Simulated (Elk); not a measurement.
## Energy-loss spectra of NaF (Villiaumite) at finite momentum

What would EELS show for NaF (Villiaumite) at finite q?

Main program and level: Elk 11.2.3 (patched build); DFT, PBE, all-electron APW+lo, Dirac cores, scalar-relativistic bands, RPA, finite momentum transfer.

## 1. The starting structure

Symmetry: Fm-3m, No. 225, cubic system. Conventional cell: a = 4.640 Å, b = 4.640 Å, c = 4.640 Å, α = 90.00°, β = 90.00°, γ = 90.00°. Nearest to Na lie 6 F at 2.32 Å. Nearest to F lie 6 Na at 2.32 Å. Farther neighbours and most contacts between anions are not listed.

## 2. Ground state

First the ground state: is it a metal or has it a gap?

This step: DFT, PBE, all-electron APW+lo, Dirac cores, scalar-relativistic bands, ground state (Elk 11.2.3 (patched build)).

Input file elk.in:

```
tasks
  0
  120

xctype
  20

nempty
  14

lorbcnd
  .true.

rgkmax
  7.0

swidth
  0.0018375

maxscl
  100

epsengy
  1e-05

sppath
  './'

avec
  0.000000000000 4.384164609132 4.384164609132
  4.384164609132 0.000000000000 4.384164609132
  4.384164609132 4.384164609132 0.000000000000

atoms
  2
  'Na.in'
  1
  0.000000000000 0.000000000000 0.000000000000   0.000 0.000 0.000
  'F.in'
  1
  0.500000000000 0.500000000000 0.500000000000   0.000 0.000 0.000

ngridk
  13 13 13
```

Started as:

```console
> OMP_NUM_THREADS=4 elk
```

Numbers of over 12 decimals in the logs are rounded to 6 here.

Log:

```text
┌─────────────────────────┐
│ Elk code version 11.2.3 │
└─────────────────────────┘

All units are atomic (Hartree, Bohr, etc.)

┌─────────────────────────────────────────────────┐
│ Ground-state run starting from atomic densities │
└─────────────────────────────────────────────────┘

Lattice vectors :
   0.000000000       4.384164609       4.384164609
   4.384164609       0.000000000       4.384164609
   4.384164609       4.384164609       0.000000000

Reciprocal lattice vectors :
 -0.7165772579      0.7165772579      0.7165772579
[...]
Charges :
 core                        :    4.000000000
 valence                     :    16.00000000
 interstitial                :   0.8739992724
 muffin-tins (core leakage)
  species : 1 (Na)
   atom 1                    :    10.09059517     ( -0.9715865623E-07)
  species : 2 (F)
   atom 1                    :    9.035405558     ( -0.2954229830E-06)
 total in muffin-tins        :    19.12600073
 total calculated charge     :    19.99998025
 total charge                :    20.00000000
 error                       :   0.1974984831E-04

┌──────────────────────────────┐
│ Self-consistent loop stopped │
└──────────────────────────────┘

Wrote STATE.OUT
[key lines of the parts left out:]
total energy                :     -262.44220497183
```

The job ended after 8.4 s (4 threads of Arm Neoverse V1, shared host; peak memory 0.07 GiB; 28 s of CPU time).

This step gave:

- total energy: -262.4 Ha
- Fermi energy: -1.612 eV
- DOS at the Fermi level: 2.00e-9 states/eV/cell
- gap on the k-mesh: 6.288 eV
- direct gap on the mesh: 6.288 eV

There is a gap, 6.29 eV on this mesh (points off the mesh can give less).

## 3. Loss at finite momentum

The inverse dielectric function at finite momentum is what electrons and inelastic X-rays measure.

This step: DFT, PBE, all-electron APW+lo, Dirac cores, scalar-relativistic bands, RPA, finite momentum transfer (Elk 11.2.3 (patched build)).

Changes to elk.in since step 2:

```diff
@@ -1,4 +1,12 @@
 tasks
-  0
-  120
+  320
+
+fxctype
+  1
+
+gmaxrf
+  2.2
+
+vecql
+  0.230769230769 0.000000000000 0.000000000000
 
@@ -17,9 +25,7 @@
 swidth
-  0.0018375
+  0.0073499
 
-maxscl
-  100
-
-epsengy
-  1e-05
+wplot
+  400 100 0
+  0.0 1.10248
```

Started as:

```console
> OMP_NUM_THREADS=4 elk
```

Log:

```text
┌─────────────────────────────────┐
│ Elk code version 11.2.3 started │
└─────────────────────────────────┘

Info(readinput): the functional depends on the density's gradient
 muffin-tin radial points multiplied by    2.00000
 (not where nrmtscf is given)

┌────────────────────┐
│ Current task : 320 │
└────────────────────┘

Info(tddftlr):
 Dielectric tensor written to EPSILON_TDDFT.OUT
 Inverse written to EPSINV_TDDFT.OUT
 q-vector (lattice coordinates) :
  0.2307692308       0.000000000       0.000000000
 q-vector length :   0.2864188196

┌──────────────────┐
│ Elk code stopped │
└──────────────────┘
```

The job ended after 1.7 min (4 threads; peak memory 0.05 GiB; 6.8 min of CPU time).

Numbers from this step:

| Property | Result |
| --- | --- |
| centre of weight of the strongest loss peak in the window | 21.47 eV |

|q| = 0.54 Å⁻¹. The momentum lies along (-0.58, 0.58, 0.58). Table of loss function −Im 1/ε(q,E), q = 0.54 Å⁻¹ by energy loss; read off at these points:

```
energy loss (eV)  loss function −Im 1/ε(q,E), q = 0.54 Å⁻¹
             1.0                                    5.3e-4
             2.0                                   0.00112
             3.0                                   0.00183
             4.0                                   0.00280
             5.0                                   0.00439
             6.0                                   0.00823
             7.0                                    0.0441
             8.0                                     0.115
             9.0                                     0.141
            10.0                                     0.165
            11.0                                     0.194
            11.6                                     0.269
            12.0                                     0.256
            13.0                                     0.190
            14.0                                     0.365
            15.0                                     0.424
            16.0                                     0.364
            17.0                                     0.333
            18.0                                     0.332
            19.0                                     0.316
            20.0                                     0.389
            21.0                                     0.670
            22.0                                     0.475
            23.0                                     0.411
            24.0                                     0.320
            25.0                                     0.325
            26.0                                     0.272
            27.0                                     0.251
            28.0                                     0.248
            29.0                                     0.225
```

The most distinct maxima of the loss function −Im 1/ε(q,E), q = 0.54 Å⁻¹ lie at 11.6, 14.9 and 20.9 eV, the highest at 20.9 eV.

## 4. Summary of results

```yaml
centre_of_weight_of_the_strongest_loss_peak_in_the_window: 21.5 eV
```

What this shows: At q = 0.54 Å⁻¹ the loss function has distinct maxima near 14.9 eV, 20.9 eV, 22.4 eV and 24.5 eV. Heights and fine structure depend on the k-mesh and the broadening typed. The window ends at 30 eV, and stronger loss can lie above it. Excitons are missing, and the PBE gap shifts the onset of loss.

[Machine, clock and banner lines and Python warnings are left out of the logs.]

[Logs are printed without paths, hosts, clocks, repeated set-up lines and the standing remarks that a program may print on its own settings, such as how far it seeks lower states.]

[Hosts, paths, dates, database ids (printed as entryN), source tags and the programs' standing remarks are cut or masked in the printed files.]
